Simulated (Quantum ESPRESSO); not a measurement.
# BN (P6_3/mmc): a volume series of phonon spectra

Which modes of BN drive its thermal expansion?

Measurements to reproduce:
- volume expansion coefficient 39.6 1e-6/K near room temperature (given in “Anisotropic thermo-mechanical response of layered hexagonal boron nitride and black phosphorus: application as a simultaneous pressure and temperature sensor”, 2023, arxiv:2307.07533)

Method: DFT PBE, scalar-relativistic, plane waves, GBRV ultrasoft pseudopotentials, in Quantum ESPRESSO 7.5.

**Measured values to reproduce.**

“Anisotropic thermo-mechanical response of layered hexagonal boron nitride and black phosphorus: application as a simultaneous pressure and temperature sensor” (2023, arxiv:2307.07533) reports for BN, hexagonal layered, AA' stacking, by synchrotron powder XRD, Le Bail (commercial high-purity powder, 300 K): lattice constant a (a at 300 K) 2.5069 ± 0.0002 Å [300 K value from polynomial fit to temperature-dependent data]; lattice constant c (c at 300 K) 6.6706 ± 0.0007 Å [300 K value from linear fit to temperature-dependent data].

The database entry behind the starting cell differs from later determinations by our own check (about 0.3 % short, minor phase), so it need not match the best structure at ambient conditions.

## (1) The structure

Symmetry: P6_3/mmc, No. 194, hexagonal system. The conventional cell has a = 2.498 Å, b = 2.498 Å, c = 6.636 Å, α = 90.00°, β = 90.00°, γ = 120.00°. Nearest to B lie 3 N at 1.44 Å. Nearest to N lie 3 B at 1.44 Å. Farther neighbours and most contacts between anions are not listed.

## (2) Probe on a coarse mesh

Before spending time, one coarse run tells the gap and the pressure of the starting cell.

Contents of probe.in:

```
&control
   calculation = 'scf'
   prefix = 'x'
   outdir = './tmp'
   pseudo_dir = './pseudo'
   tprnfor = .true.
   tstress = .true.
   verbosity = 'high'
/
&system
   ibrav = 0
   nat = 4
   ntyp = 2
   ecutwfc = 45.0
   ecutrho = 270.0
   occupations = 'smearing'
   smearing = 'gaussian'
   degauss = 0.01
/
&electrons
   conv_thr = 1.0d-07
   mixing_beta = 0.7
   electron_maxstep = 100
/
ATOMIC_SPECIES
 B      10.8100  B.upf
 N      14.0070  N.upf
CELL_PARAMETERS angstrom
     2.498240000    0.000000000    0.000000000
    -1.249120000    2.163539305    0.000000000
     0.000000000    0.000000000    6.635700000
ATOMIC_POSITIONS crystal
 B      0.333333333   0.666666667   0.250000000
 B      0.666666667   0.333333333   0.750000000
 N      0.333333333   0.666666667   0.750000000
 N      0.666666667   0.333333333   0.250000000
K_POINTS automatic
 9 9 4 0 0 0
```

Run with:

```bash
OMP_NUM_THREADS=1 mpirun -n 8 pw.x -nk 8 -in probe.in > probe.out
```

Output:

```text
Program PWSCF v.7.5

     This program is part of the open-source Quantum ESPRESSO suite
     for quantum simulation of materials; please cite
         "P. Giannozzi et al., J. Phys.:Condens. Matter 21 395502 (2009);
         "P. Giannozzi et al., J. Phys.:Condens. Matter 29 465901 (2017);
         "P. Giannozzi et al., J. Chem. Phys. 152 154105 (2020);
     in publications or presentations arising from this work. More details at

     Message from routine setup:
     using ibrav=0 with symmetry is DISCOURAGED, use correct ibrav instead

     G-vector sticks info
     --------------------
     sticks:   dense  smooth     PW     G-vecs:    dense   smooth      PW
     Sum         421     283     85                18101     9887    1795

     Using Slab Decomposition

     bravais-lattice index     =            0
     lattice parameter (alat)  =       4.7210  a.u.
     unit-cell volume          =     242.0373 (a.u.)^3
     number of atoms/cell      =            4
     number of atomic types    =            2
     number of electrons       =        16.00
     number of Kohn-Sham states=           12
     kinetic-energy cutoff     =      45.0000  Ry
     charge density cutoff     =     270.0000  Ry
     scf convergence threshold =      1.0E-07
     mixing beta               =       0.7000
     number of iterations used =            8  plain     mixing
     Exchange-correlation= SLA  PW   PBE  PBE
                           (   1   4   3   4   0   0   0)

     celldm(1)=   4.720989  celldm(2)=   0.000000  celldm(3)=   0.000000
     celldm(4)=   0.000000  celldm(5)=   0.000000  celldm(6)=   0.000000

     crystal axes: (cart. coord. in units of alat)
               a(1) = (   1.000000   0.000000   0.000000 )
               a(2) = (  -0.500000   0.866025   0.000000 )
               a(3) = (   0.000000   0.000000   2.656150 )

     reciprocal axes: (cart. coord. in units 2 pi/alat)
               b(1) = (  1.000000  0.577350 -0.000000 )
               b(2) = (  0.000000  1.154701  0.000000 )
               b(3) = (  0.000000 -0.000000  0.376485 )

     PseudoPot. # 1 for B  read from file:
     ./pseudo/B.upf
     Pseudo is Ultrasoft + core correction, Zval =  3.0
     Using radial grid of  781 points,  4 beta functions with:
                l(1) =   0
                l(2) =   0
                l(3) =   1
                l(4) =   1
     Q(r) pseudized with  8 coefficients,  rinner =    1.100   1.100   1.100

     PseudoPot. # 2 for N  read from file:
     ./pseudo/N.upf
     Pseudo is Ultrasoft + core correction, Zval =  5.0
     Using radial grid of  729 points,  4 beta functions with:
                l(1) =   0
                l(2) =   0
                l(3) =   1
                l(4) =   1
     Q(r) pseudized with  8 coefficients,  rinner =    0.900   0.900   0.900

     atomic species   valence    mass     pseudopotential
     B                 3.00    10.81000     B ( 1.00)
     N                 5.00    14.00700     N ( 1.00)

     24 Sym. Ops., with inversion, found (12 have fractional translation)

                                    s                        frac. trans.

      isym =  1     identity

 cryst.   s( 1) = (     1          0          0      )
                  (     0          1          0      )
                  (     0          0          1      )

 cart.    s( 1) = (  1.0000000  0.0000000  0.0000000 )
                  (  0.0000000  1.0000000  0.0000000 )
                  (  0.0000000  0.0000000  1.0000000 )

      isym =  2     180 deg rotation - cart. axis [0,0,1]

 cryst.   s( 2) = (    -1          0          0      )    f =(  0.0000000 )
                  (     0         -1          0      )       (  0.0000000 )
                  (     0          0          1      )       ( -0.5000000 )

 cart.    s( 2) = ( -1.0000000  0.0000000  0.0000000 )    f =(  0.0000000 )
                  (  0.0000000 -1.0000000  0.0000000 )       (  0.0000000 )
                  (  0.0000000  0.0000000  1.0000000 )       ( -1.3280750 )

      isym =  3     180 deg rotation - cart. axis [0,1,0]

 cryst.   s( 3) = (    -1          0          0      )    f =(  0.0000000 )
                  (     1          1          0      )       (  0.0000000 )
                  (     0          0         -1      )       (  0.5000000 )

 cart.    s( 3) = ( -1.0000000  0.0000000  0.0000000 )    f =(  0.0000000 )
                  (  0.0000000  1.0000000  0.0000000 )       (  0.0000000 )
                  (  0.0000000  0.0000000 -1.0000000 )       (  1.3280750 )

      isym =  4     180 deg rotation - cart. axis [1,0,0]

 cryst.   s( 4) = (     1          0          0      )
                  (    -1         -1          0      )
                  (     0          0         -1      )

 cart.    s( 4) = (  1.0000000  0.0000000  0.0000000 )
                  (  0.0000000 -1.0000000  0.0000000 )
                  (  0.0000000  0.0000000 -1.0000000 )

      isym =  5      60 deg rotation - cryst. axis [0,0,1]

 cryst.   s( 5) = (     1          1          0      )    f =(  0.0000000 )
                  (    -1          0          0      )       (  0.0000000 )
                  (     0          0          1      )       ( -0.5000000 )

 cart.    s( 5) = (  0.5000000 -0.8660254  0.0000000 )    f =(  0.0000000 )
                  (  0.8660254  0.5000000  0.0000000 )       (  0.0000000 )
                  (  0.0000000  0.0000000  1.0000000 )       ( -1.3280750 )

      isym =  6      60 deg rotation - cryst. axis [0,0,-1]

 cryst.   s( 6) = (     0         -1          0      )    f =(  0.0000000 )
                  (     1          1          0      )       ( -0.0000000 )
                  (     0          0          1      )       ( -0.5000000 )

 cart.    s( 6) = (  0.5000000  0.8660254  0.0000000 )    f =(  0.0000000 )
                  ( -0.8660254  0.5000000  0.0000000 )       ( -0.0000000 )
                  (  0.0000000  0.0000000  1.0000000 )       ( -1.3280750 )

      isym =  7     120 deg rotation - cryst. axis [0,0,1]

 cryst.   s( 7) = (     0          1          0      )
                  (    -1         -1          0      )
                  (     0          0          1      )

 cart.    s( 7) = ( -0.5000000 -0.8660254  0.0000000 )
                  (  0.8660254 -0.5000000  0.0000000 )
                  (  0.0000000  0.0000000  1.0000000 )

      isym =  8     120 deg rotation - cryst. axis [0,0,-1]

 cryst.   s( 8) = (    -1         -1          0      )
                  (     1          0          0      )
                  (     0          0          1      )

 cart.    s( 8) = ( -0.5000000  0.8660254  0.0000000 )
[...]
k = 0.1111 0.4491 0.0000 (  1237 PWs)   bands (ev):

[...]
k = 0.1111 0.4491 0.0941 (  1240 PWs)   bands (ev):

[...]
k = 0.1111 0.4491-0.1882 (  1232 PWs)   bands (ev):

[...]
k = 0.1111 0.5774 0.0000 (  1245 PWs)   bands (ev):

[...]
k = 0.1111 0.5774 0.0941 (  1238 PWs)   bands (ev):

[...]
k = 0.1111 0.5774-0.1882 (  1242 PWs)   bands (ev):

[...]
k = 0.2222 0.3849 0.0000 (  1241 PWs)   bands (ev):

[...]
k = 0.2222 0.3849 0.0941 (  1241 PWs)   bands (ev):

[...]
occupation numbers
[...]
k = 0.2222 0.3849-0.1882 (  1238 PWs)   bands (ev):

[...]
occupation numbers
[...]
k = 0.2222 0.5132 0.0000 (  1243 PWs)   bands (ev):

[...]
occupation numbers
[...]
k = 0.2222 0.5132 0.0941 (  1242 PWs)   bands (ev):

[...]
occupation numbers
[...]
k = 0.2222 0.5132-0.1882 (  1244 PWs)   bands (ev):

    -9.5391  -9.5391  -3.3836  -3.3836  -1.3330  -1.3330   4.2296   4.2296
     9.8422   9.8422  17.1998  17.1998

     occupation numbers
     1.0000   1.0000   1.0000   1.0000   1.0000   1.0000   1.0000   1.0000
     0.0000   0.0000   0.0000   0.0000

          k = 0.3333 0.5774 0.0000 (  1251 PWs)   bands (ev):

    -9.2028  -9.2028  -3.2385  -3.0785  -2.3682  -2.3682   4.7008   4.7008
     9.6727   9.6727  15.5885  18.0755

     occupation numbers
     1.0000   1.0000   1.0000   1.0000   1.0000   1.0000   1.0000   1.0000
     0.0000   0.0000   0.0000   0.0000

          k = 0.3333 0.5774 0.0941 (  1248 PWs)   bands (ev):

    -9.2026  -9.2026  -3.2156  -3.1024  -2.3716  -2.3716   4.7402   4.7402
     9.5640   9.5640  15.9112  18.3958

     occupation numbers
     1.0000   1.0000   1.0000   1.0000   1.0000   1.0000   1.0000   1.0000
     0.0000   0.0000   0.0000   0.0000

          k = 0.3333 0.5774-0.1882 (  1260 PWs)   bands (ev):

    -9.2025  -9.2025  -3.1595  -3.1595  -2.3752  -2.3752   4.7808   4.7808
     9.4569   9.4569  16.8221  16.8222

     occupation numbers
     1.0000   1.0000   1.0000   1.0000   1.0000   1.0000   1.0000   1.0000
     0.0000   0.0000   0.0000   0.0000

     the Fermi energy is     6.9455 ev

!    total energy              =     -53.44005705 Ry
     estimated scf accuracy    <          1.0E-08 Ry
     smearing contrib. (-TS)   =      -0.00000000 Ry
     internal energy E=F+TS    =     -53.44005705 Ry

     The total energy is F=E-TS. E is the sum of the following terms:
     one-electron contribution =     -16.17661193 Ry
     hartree contribution      =      16.46843785 Ry
     xc contribution           =     -16.98761682 Ry
     ewald contribution        =     -36.74426616 Ry

     convergence has been achieved in   7 iterations

     Forces acting on atoms (cartesian axes, Ry/au):

     atom    1 type  1   force =     0.00000000    0.00000000   -0.00000000
     atom    2 type  1   force =     0.00000000   -0.00000000    0.00000000
     atom    3 type  2   force =     0.00000000    0.00000000   -0.00000000
     atom    4 type  2   force =     0.00000000    0.00000000    0.00000000
     The non-local contrib.  to forces
     atom    1 type  1   force =    -0.00000000    0.00000000    0.00000000
     atom    2 type  1   force =     0.00000000    0.00000000    0.00000000
     atom    3 type  2   force =    -0.00000000    0.00000000    0.00000000
     atom    4 type  2   force =     0.00000000   -0.00000000    0.00000000
     The ionic contribution  to forces
     atom    1 type  1   force =     0.00000002   -0.00000001   -0.00000000
     atom    2 type  1   force =    -0.00000002    0.00000001    0.00000000
     atom    3 type  2   force =     0.00000002   -0.00000001    0.00000000
     atom    4 type  2   force =    -0.00000002    0.00000001    0.00000000
     The local contribution  to forces
     atom    1 type  1   force =    -0.00000000    0.00000000    0.00000000
     atom    2 type  1   force =     0.00000001   -0.00000000    0.00000000
     atom    3 type  2   force =     0.00000002   -0.00000001   -0.00000001
     atom    4 type  2   force =    -0.00000006    0.00000003   -0.00000001
     The core correction contribution to forces
[...]
The Hubbard contrib.    to forces
     atom    1 type  1   force =     0.00000000    0.00000000    0.00000000
     atom    2 type  1   force =     0.00000000    0.00000000    0.00000000
     atom    3 type  2   force =     0.00000000    0.00000000    0.00000000
     atom    4 type  2   force =     0.00000000    0.00000000    0.00000000
     The SCF correction term to forces
     atom    1 type  1   force =     0.00000000   -0.00000000    0.00000000
     atom    2 type  1   force =    -0.00000000    0.00000000    0.00000000
     atom    3 type  2   force =     0.00000000   -0.00000000   -0.00000000
     atom    4 type  2   force =    -0.00000000    0.00000000   -0.00000000

     Total force =     0.000000     Total SCF correction =     0.000000

     Computing stress (Cartesian axis) and pressure

          total   stress  (Ry/bohr**3)                   (kbar)     P=       48.96
   0.00039725  -0.00000000   0.00000000           58.44       -0.00        0.00
   0.00000000   0.00039725   0.00000000            0.00       58.44        0.00
   0.00000000   0.00000000   0.00020387            0.00        0.00       29.99

     kinetic stress (kbar)  11728.23      0.00      0.00
                                0.00  11728.23     -0.00
                                0.00      0.00  13023.39

     local   stress (kbar) -20753.27     -0.00      0.00
                               -0.00 -20753.27      0.00
                                0.00      0.00  18933.07

     nonloc. stress (kbar)   2538.92     -0.00      0.00
                               -0.00   2538.92      0.00
                                0.00      0.00   2484.25

     hartree stress (kbar)   7469.84     -0.00     -0.00
                               -0.00   7469.84     -0.00
                               -0.00     -0.00  -4930.52

     exc-cor stress (kbar)  -1630.60      0.00      0.00
                                0.00  -1630.60      0.00
                                0.00      0.00  -1740.42

     corecor stress (kbar)  -1347.41     -0.00     -0.00
                               -0.00  -1347.41     -0.00
                               -0.00     -0.00  -1301.96

     ewald   stress (kbar)   2052.72      0.00      0.00
                                0.00   2052.72     -0.00
                                0.00     -0.00 -26437.82

     hubbard stress (kbar)      0.00      0.00      0.00
                                0.00      0.00      0.00
                                0.00      0.00      0.00

     DFT-D   stress (kbar)      0.00      0.00      0.00
[...]
XDM     stress (kbar)      0.00      0.00      0.00
[...]
dft-nl  stress (kbar)      0.00      0.00      0.00
                                0.00      0.00      0.00
                                0.00      0.00      0.00

     TS-vdW  stress (kbar)      0.00      0.00      0.00
                                0.00      0.00      0.00
                                0.00      0.00      0.00

     MDB     stress (kbar)      0.00      0.00      0.00
                                0.00      0.00      0.00
                                0.00      0.00      0.00

     3D-RISM stress (kbar)      0.00      0.00      0.00
                                0.00      0.00      0.00
                                0.00      0.00      0.00

     Writing all to output data dir ./tmp/x.save/ :
     XML data file, charge density, pseudopotentials, collected wavefunctions

   JOB DONE.
```

Wall time 2.2 s (8 MPI ranks of Arm Neoverse V1, shared host).

This step gave:

```
volume per atom   : 8.967 Å³
pressure          : 4.896 GPa
gap on the k-mesh : 4.420 eV
```

The start is under 4.9 GPa at this level and looks like an insulator or semiconductor on this mesh.

(Part 1 of 9 ends here.)

[Logs are printed without paths, hosts, clocks, repeated set-up lines and the standing remarks that a program may print on its own settings, such as how far it seeks lower states.]

[Hosts, paths, dates, database ids (printed as entryN), source tags and the programs' standing remarks are cut or masked in the printed files.]

[A step with changed settings may run another functional than the one named; its input shows which.]

[Pressures of single members of a volume series are the stress at the run's cutoff; with an incomplete basis they can lie off −dE/dV of the same runs, and they are not shown converged.]
